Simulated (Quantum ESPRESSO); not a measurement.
# Collinear magnetic orders of LaNiO3 with Quantum ESPRESSO

A self-consistent run ends on one state, which hangs on the start. Several orders of LaNiO3 are started in Quantum ESPRESSO and their energies compared.

Program: Quantum ESPRESSO 7.5. Level of theory: PBEsol; plane waves with GBRV 1.5 PBEsol potentials, no spin-orbit coupling. Results are calculated unless marked as measured.

## Step 1: The starting structure

It takes space group R-3c (No. 167, trigonal). The conventional cell has a = 5.454 Å, b = 5.454 Å, c = 13.106 Å, α = 90.00°, β = 90.00°, γ = 120.00°. Nearest to La lie 12 O at 2.47 to 2.98 Å. Nearest to Ni lie 6 O at 1.93 Å. O has 2 Ni at 1.93 Å and 4 La at 2.47 to 2.98 Å nearest. Farther neighbours and most contacts between anions are not listed.

The cell comes from the Crystallography Open Database.

## Step 2: Run 1, typed as ferro ++

The signs are those of the starting moments on the seeded atoms, the atoms that are given a moment.

The input, pw.in:

```
&CONTROL
  calculation = 'scf'
  prefix = 'pwscf'
  outdir = './tmp'
  pseudo_dir = './pseudo'
  disk_io = 'nowf'
/
&SYSTEM
  ibrav = 0
  celldm(1) = 8
  nat = 10
  ntyp = 3
  ecutwfc = 40
  ecutrho = 280
  nbnd = 63
  occupations = 'smearing'
  smearing = 'fd'
  degauss = 0.00367493
  nspin = 2
  starting_magnetization(1) = 0
  starting_magnetization(2) = 0.1111
  starting_magnetization(3) = 0
/
&ELECTRONS
  conv_thr = 2d-08
  electron_maxstep = 150
  mixing_beta = 0.3
/
ATOMIC_SPECIES
La    138.9055 la_pbesol_v1.uspp.F.UPF
Ni     58.6934 ni_pbesol_v1.4.uspp.F.UPF
O      15.9990 o_pbesol_v1.2.uspp.F.UPF
CELL_PARAMETERS alat
   0.6441131495787    0.3718789002916    1.0319636889326
  -0.6441131495787    0.3718789002916    1.0319636889326
   0.0000000000000   -0.7437578006069    1.0319636889326
ATOMIC_POSITIONS crystal
La      0.2500000000    0.2500000000    0.2500000000
La      0.7500000000    0.7500000000    0.7500000000
Ni      0.0000000000    0.0000000000    0.0000000000
Ni      0.5000000000    0.5000000000    0.5000000000
O       0.7967000000    0.7033000000    0.2500000000
O       0.2500000000    0.7967000000    0.7033000000
O       0.7033000000    0.2500000000    0.7967000000
O       0.2033000000    0.2967000000    0.7500000000
O       0.7500000000    0.2033000000    0.2967000000
O       0.2967000000    0.7500000000    0.2033000000
K_POINTS automatic
4 4 4 0 0 0
```

The run is started by

```bash
$ OMP_NUM_THREADS=1 mpirun -n 4 pw.x -nk 4 -in pw.in > pw.out
```

The program printed:

```text
Program PWSCF v.7.5 starts

     Message from routine setup:
     using ibrav=0 with symmetry is DISCOURAGED, use correct ibrav instead

     K-points division:     npool     =       4
     Subspace diagonalization in iterative solution of the eigenvalue problem:

     G-vector sticks info
     --------------------
     sticks:   dense  smooth     PW     G-vecs:    dense   smooth      PW
     Sum        2017    1151    345                60097    25971    4183

     Using Slab Decomposition

     bravais-lattice index     =            0
     lattice parameter (alat)  =       8.0000  a.u.
     unit-cell volume          =     759.3628 (a.u.)^3
     number of atoms/cell      =           10
     number of atomic types    =            3
     number of electrons       =        94.00
     number of Kohn-Sham states=           63
     kinetic-energy cutoff     =      40.0000  Ry
     charge density cutoff     =     280.0000  Ry
     scf convergence threshold =      2.0E-08
     mixing beta               =       0.3000
     number of iterations used =            8  plain     mixing
     Exchange-correlation= SLA  PW   PSX  PSC
                           (   1   4  10   8   0   0   0)

     celldm(1)=   8.000000  celldm(2)=   0.000000  celldm(3)=   0.000000
     celldm(4)=   0.000000  celldm(5)=   0.000000  celldm(6)=   0.000000

     crystal axes: (cart. coord. in units of alat)
               a(1) = (   0.644113   0.371879   1.031964 )
               a(2) = (  -0.644113   0.371879   1.031964 )
               a(3) = (   0.000000  -0.743758   1.031964 )

     reciprocal axes: (cart. coord. in units 2 pi/alat)
               b(1) = (  0.776261  0.448175  0.323009 )
               b(2) = ( -0.776261  0.448175  0.323009 )
               b(3) = ( -0.000000 -0.896349  0.323009 )

     PseudoPot. # 1 for La read from file:
     la_pbesol_v1.uspp.F.UPF
     Pseudo is Ultrasoft + core correction, Zval = 11.0
     Generated by new atomic code, or converted to UPF format
     Using radial grid of  995 points,  8 beta functions with:
                l(1) =   0
                l(2) =   0
                l(3) =   1
                l(4) =   1
                l(5) =   2
                l(6) =   2
                l(7) =   3
                l(8) =   3
     Q(r) pseudized with  8 coefficients,  rinner =    1.700   1.700   1.700
                                                       1.700   1.700   1.700
                                                       1.700

     PseudoPot. # 2 for Ni read from file:
     ni_pbesol_v1.4.uspp.F.UPF
     Pseudo is Ultrasoft + core correction, Zval = 18.0
     Generated by new atomic code, or converted to UPF format
     Using radial grid of  865 points,  6 beta functions with:
                l(1) =   0
                l(2) =   0
                l(3) =   1
                l(4) =   1
                l(5) =   2
                l(6) =   2
     Q(r) pseudized with 10 coefficients,  rinner =    0.980   0.980   0.980
                                                       0.980   0.980

     PseudoPot. # 3 for O  read from file:
     o_pbesol_v1.2.uspp.F.UPF
     Pseudo is Ultrasoft + core correction, Zval =  6.0
     Generated by new atomic code, or converted to UPF format
     Using radial grid of  737 points,  5 beta functions with:
                l(1) =   0
                l(2) =   0
                l(3) =   1
                l(4) =   1
                l(5) =   2
     Q(r) pseudized with  8 coefficients,  rinner =    0.900   0.900   0.900
                                                       0.900   0.900

     atomic species   valence    mass     pseudopotential
     La               11.00   138.90550     La( 1.00)
     Ni               18.00    58.69340     Ni( 1.00)
     O                 6.00    15.99900     O ( 1.00)

     Starting magnetic structure
     atomic species   magnetization
     La              0.000
     Ni              0.111
     O               0.000

     12 Sym. Ops., with inversion, found ( 6 have fractional translation)

   Cartesian axes

     site n.     atom                  positions (alat units)
         1        La     tau(   1) = (   0.0000000  -0.0000000   0.7739728  )
         2        La     tau(   2) = (   0.0000000  -0.0000000   2.3219183  )
         3        Ni     tau(   3) = (   0.0000000   0.0000000   0.0000000  )
         4        Ni     tau(   4) = (   0.0000000  -0.0000000   1.5479455  )
         5        O      tau(   5) = (   0.0601602   0.3718789   1.8059365  )
         6        O      tau(   6) = (  -0.3521367  -0.1338392   1.8059365  )
         7        O      tau(   7) = (   0.2919765  -0.2380397   1.8059365  )
         8        O      tau(   8) = (  -0.0601602  -0.3718789   1.2899546  )
         9        O      tau(   9) = (   0.3521367   0.1338392   1.2899546  )
        10        O      tau(  10) = (  -0.2919765   0.2380397   1.2899546  )

     number of k points=    13  Fermi-Dirac smearing, width (Ry)=  0.0037
                       cart. coord. in units 2pi/alat
        k(    1) = (   0.0000000   0.0000000   0.0000000), wk =   0.0156250
        k(    2) = (  -0.0000000  -0.2240873   0.0807522), wk =   0.0937500
        k(    3) = (   0.0000000   0.4481746  -0.1615044), wk =   0.0468750
        k(    4) = (  -0.1940653  -0.1120436   0.1615044), wk =   0.0937500
        k(    5) = (  -0.1940653   0.5602182  -0.0807522), wk =   0.1875000
        [... 8 further k-points ...]

     Dense  grid:    60097 G-vectors     FFT dimensions: (  60,  60,  60)

     Smooth grid:    25971 G-vectors     FFT dimensions: (  48,  48,  48)

     Check: negative core charge=   -0.000007
     Generating pointlists ...
     new r_m :   0.2409 (alat units)  1.9270 (a.u.) for type    1
     new r_m :   0.1883 (alat units)  1.5067 (a.u.) for type    2
     new r_m :   0.1883 (alat units)  1.5067 (a.u.) for type    3

     Initial potential from superposition of free atoms

     starting charge      89.9412, renormalised to      94.0000

     negative rho (up, down):  7.933E-02 7.933E-02
     Starting wfcs are   90 randomized atomic wfcs

     Self-consistent Calculation

     iteration #  1     ecut=    40.00 Ry     beta= 0.30
     Davidson diagonalization with overlap
     ethr =  1.00E-02,  avg # of iterations =  2.2

     total energy              =   -1042.10317779 Ry
     estimated scf accuracy    <      97.78820346 Ry

     total magnetization       =     1.36 Bohr mag/cell
     absolute magnetization    =     1.41 Bohr mag/cell

     iteration #  2     ecut=    40.00 Ry     beta= 0.30
     Davidson diagonalization with overlap
     ethr =  1.00E-02,  avg # of iterations =  5.0

     total energy              =   -1087.66824887 Ry
     estimated scf accuracy    <      59.30069776 Ry

     total magnetization       =     0.08 Bohr mag/cell
     absolute magnetization    =     0.26 Bohr mag/cell

     iteration #  3     ecut=    40.00 Ry     beta= 0.30
     Davidson diagonalization with overlap
     ethr =  1.00E-02,  avg # of iterations =  2.0

     negative rho (up, down):  2.958E-04 3.360E-04

     total energy              =   -1083.21470798 Ry
     estimated scf accuracy    <      21.47722070 Ry

     total magnetization       =     0.15 Bohr mag/cell
     absolute magnetization    =     0.21 Bohr mag/cell

     [... further iterations left out ...]

     iteration # 32     ecut=    40.00 Ry     beta= 0.30
     Davidson diagonalization with overlap
     ethr =  2.10E-09,  avg # of iterations =  2.8

     negative rho (up, down):  5.850E-02 5.833E-02

     total energy              =   -1084.68366648 Ry
     estimated scf accuracy    <       0.00000079 Ry

     total magnetization       =     0.32 Bohr mag/cell
     absolute magnetization    =     0.34 Bohr mag/cell

     iteration # 33     ecut=    40.00 Ry     beta= 0.30
     Davidson diagonalization with overlap
     ethr =  8.44E-10,  avg # of iterations =  2.7

     negative rho (up, down):  5.845E-02 5.830E-02

     total energy              =   -1084.68366741 Ry
     estimated scf accuracy    <       0.00000031 Ry

     total magnetization       =     0.32 Bohr mag/cell
     absolute magnetization    =     0.33 Bohr mag/cell

     iteration # 34     ecut=    40.00 Ry     beta= 0.30
     Davidson diagonalization with overlap
     ethr =  3.29E-10,  avg # of iterations =  3.5

     negative rho (up, down):  5.844E-02 5.831E-02

     total energy              =   -1084.68366809 Ry
     estimated scf accuracy    <       0.00000005 Ry

     total magnetization       =     0.31 Bohr mag/cell
     absolute magnetization    =     0.32 Bohr mag/cell

     iteration # 35     ecut=    40.00 Ry     beta= 0.30
     Davidson diagonalization with overlap
     ethr =  5.48E-11,  avg # of iterations =  3.0

     negative rho (up, down):  5.843E-02 5.830E-02

     Magnetic moment per site  (integrated on atomic sphere of radius R)
     atom   1 (R=0.241)  charge=  6.5430  magn=  0.0002
     atom   2 (R=0.241)  charge=  6.5430  magn=  0.0002
     atom   3 (R=0.188)  charge= 15.2741  magn=  0.1177
     atom   4 (R=0.188)  charge= 15.2741  magn=  0.1177
     atom   5 (R=0.188)  charge=  5.2857  magn=  0.0101
     atom   6 (R=0.188)  charge=  5.2857  magn=  0.0101
     atom   7 (R=0.188)  charge=  5.2857  magn=  0.0101
     atom   8 (R=0.188)  charge=  5.2857  magn=  0.0101
     atom   9 (R=0.188)  charge=  5.2857  magn=  0.0101
     atom  10 (R=0.188)  charge=  5.2857  magn=  0.0101

     End of self-consistent calculation

     [... lines left out ...]
     the Fermi energy is    13.1256 ev

!    total energy              =   -1084.68366827 Ry
     estimated scf accuracy    <       0.00000001 Ry
     smearing contrib. (-TS)   =      -0.00275136 Ry
     internal energy E=F+TS    =   -1084.68091691 Ry

     The total energy is F=E-TS. E is the sum of the following terms:
     one-electron contribution =    -591.30730117 Ry
     hartree contribution      =     357.79600538 Ry
     xc contribution           =    -211.50242279 Ry
     ewald contribution        =    -639.66719833 Ry

     total magnetization       =     0.31 Bohr mag/cell
     absolute magnetization    =     0.32 Bohr mag/cell

     convergence has been achieved in  35 iterations

=------------------------------------------------------------------------------=
   JOB DONE.
=------------------------------------------------------------------------------=
```

The job ended after 2.2 min (4 MPI ranks of Intel Xeon Platinum 8488C (Sapphire Rapids), shared host; peak memory 1 GiB).

Spin moment in the atom's sphere by atom:

| atom | spin moment in the atom's sphere (μB) |
| --- | --- |
| La1 | 0.000 |
| La2 | 0.000 |
| Ni3 | 0.118 |
| Ni4 | 0.118 |
| O5 | 0.010 |
| O6 | 0.010 |
| O7 | 0.010 |
| O8 | 0.010 |
| O9 | 0.010 |
| O10 | 0.010 |

This step gave:

```yaml
smearing_term_ts: 0.03743 eV
magnetization: 0.308 μB
absolute_magnetization: 0.317 μB
final_state: weakly magnetic
```

Spin density in the ac plane of the conventional cell at fractional y = 0.000, with atoms of La and Ni and O within 0.2 Å of it.

Ten even steps from '_' (0.00 e/Å³) to '@' (0.24 e/Å³), each cell a mean:
```
++::________________________--
______________________________
______________________________
______________________________
______________________________
______________________________
______________________________
______________________________
______________________________
______________________________
______________________________
@@--________________________**
==..______________________..++
______________________________
______________________________
______________________________
______________________________
______________________________
______________________________
______________________________
______________________________
______________________________
______________________________
@@::______________________..##
```
Columns run along a (5.5 Å), rows up along c (13.1 Å), edges of the conventional cell, whose origin can differ from the input's. Atoms in or near the plane, at fractional coordinates: La at (0.00, 0.25), La at (0.00, 0.75), Ni at (0.00, 0.00), Ni at (0.00, 0.50), O at (0.55, 0.25), O at (0.45, 0.75).

Valence density in the ac plane of the conventional cell at fractional y = 0.000, with atoms of La and Ni and O within 0.2 Å of it. It is the smooth field of the valence electrons, not physical close to the nuclei.

Values in e/Å³, 24 rows by 15 columns, each cell a mean:
```
20  6  1  0  0  0  0  0  0  0  0  0  1  2 14
 1  0  0  0  0  0  0  0  0  1  1  2  1  0  1
 0  0  0  0  0  0  0  0  0  1  1  1  1  0  0
 0  0  0  0  0  0  0  0  0  0  0  0  0  0  0
 1  1  1  0  0  1  1  1  1  0  0  0  0  1  1
 0  1  1  0  1  2  6  6  2  0  0  0  1  2  0
 1  2  1  0  0  2  4  4  2  0  0  0  1  2  1
 1  1  0  0  0  0  1  1  0  0  0  0  0  1  1
 0  0  0  0  0  0  0  0  0  0  0  0  0  0  0
 0  0  0  0  0  0  0  0  0  1  2  2  1  0  0
 2  1  0  0  0  0  0  0  0  1  1  1  1  1  2
30 10  1  0  0  0  0  0  0  0  0  0  0  3 22
20  6  1  0  0  0  0  0  0  0  0  0  0  2 14
 1  1  1  1  2  1  0  0  0  0  0  0  0  0  1
 0  0  0  1  1  1  0  0  0  0  0  0  0  0  0
 0  0  0  0  0  0  0  0  0  0  0  0  0  0  0
 1  1  1  0  0  0  0  1  1  1  0  0  0  1  1
 0  1  1  0  0  0  1  4  6  4  1  0  1  2  0
 1  2  1  0  0  0  1  3  5  3  1  0  1  2  1
 1  1  0  0  0  0  0  0  1  0  0  0  0  1  1
 0  0  0  0  0  0  0  0  0  0  0  0  0  0  0
 0  0  1  1  2  1  0  0  0  0  0  0  0  0  0
 2  1  1  1  1  1  0  0  0  0  0  0  0  1  2
30  9  1  0  0  0  0  0  0  0  0  0  0  3 23
```
Columns run along a (5.5 Å), rows up along c (13.1 Å), edges of the conventional cell, whose origin can differ from the input's. Atoms in or near the plane, at fractional coordinates: La at (0.00, 0.25), La at (0.00, 0.75), Ni at (0.00, 0.00), Ni at (0.00, 0.50), O at (0.55, 0.25), O at (0.45, 0.75).

(Part 1 of 2 ends here.)

[Logs and program files are shortened in this print: banners, set-up blocks, solver, clock and traceback lines can be left out without a mark of their own.]

[Logs are printed without paths, hosts, clocks, repeated set-up lines and the standing remarks that a program may print on its own settings, such as how far it seeks lower states.]

[Hosts, paths, dates, database ids (printed as entryN), source tags and the programs' standing remarks are cut or masked in the printed files.]

[Where a cell is said to come from a database of computed structures, the database is the Materials Project.]
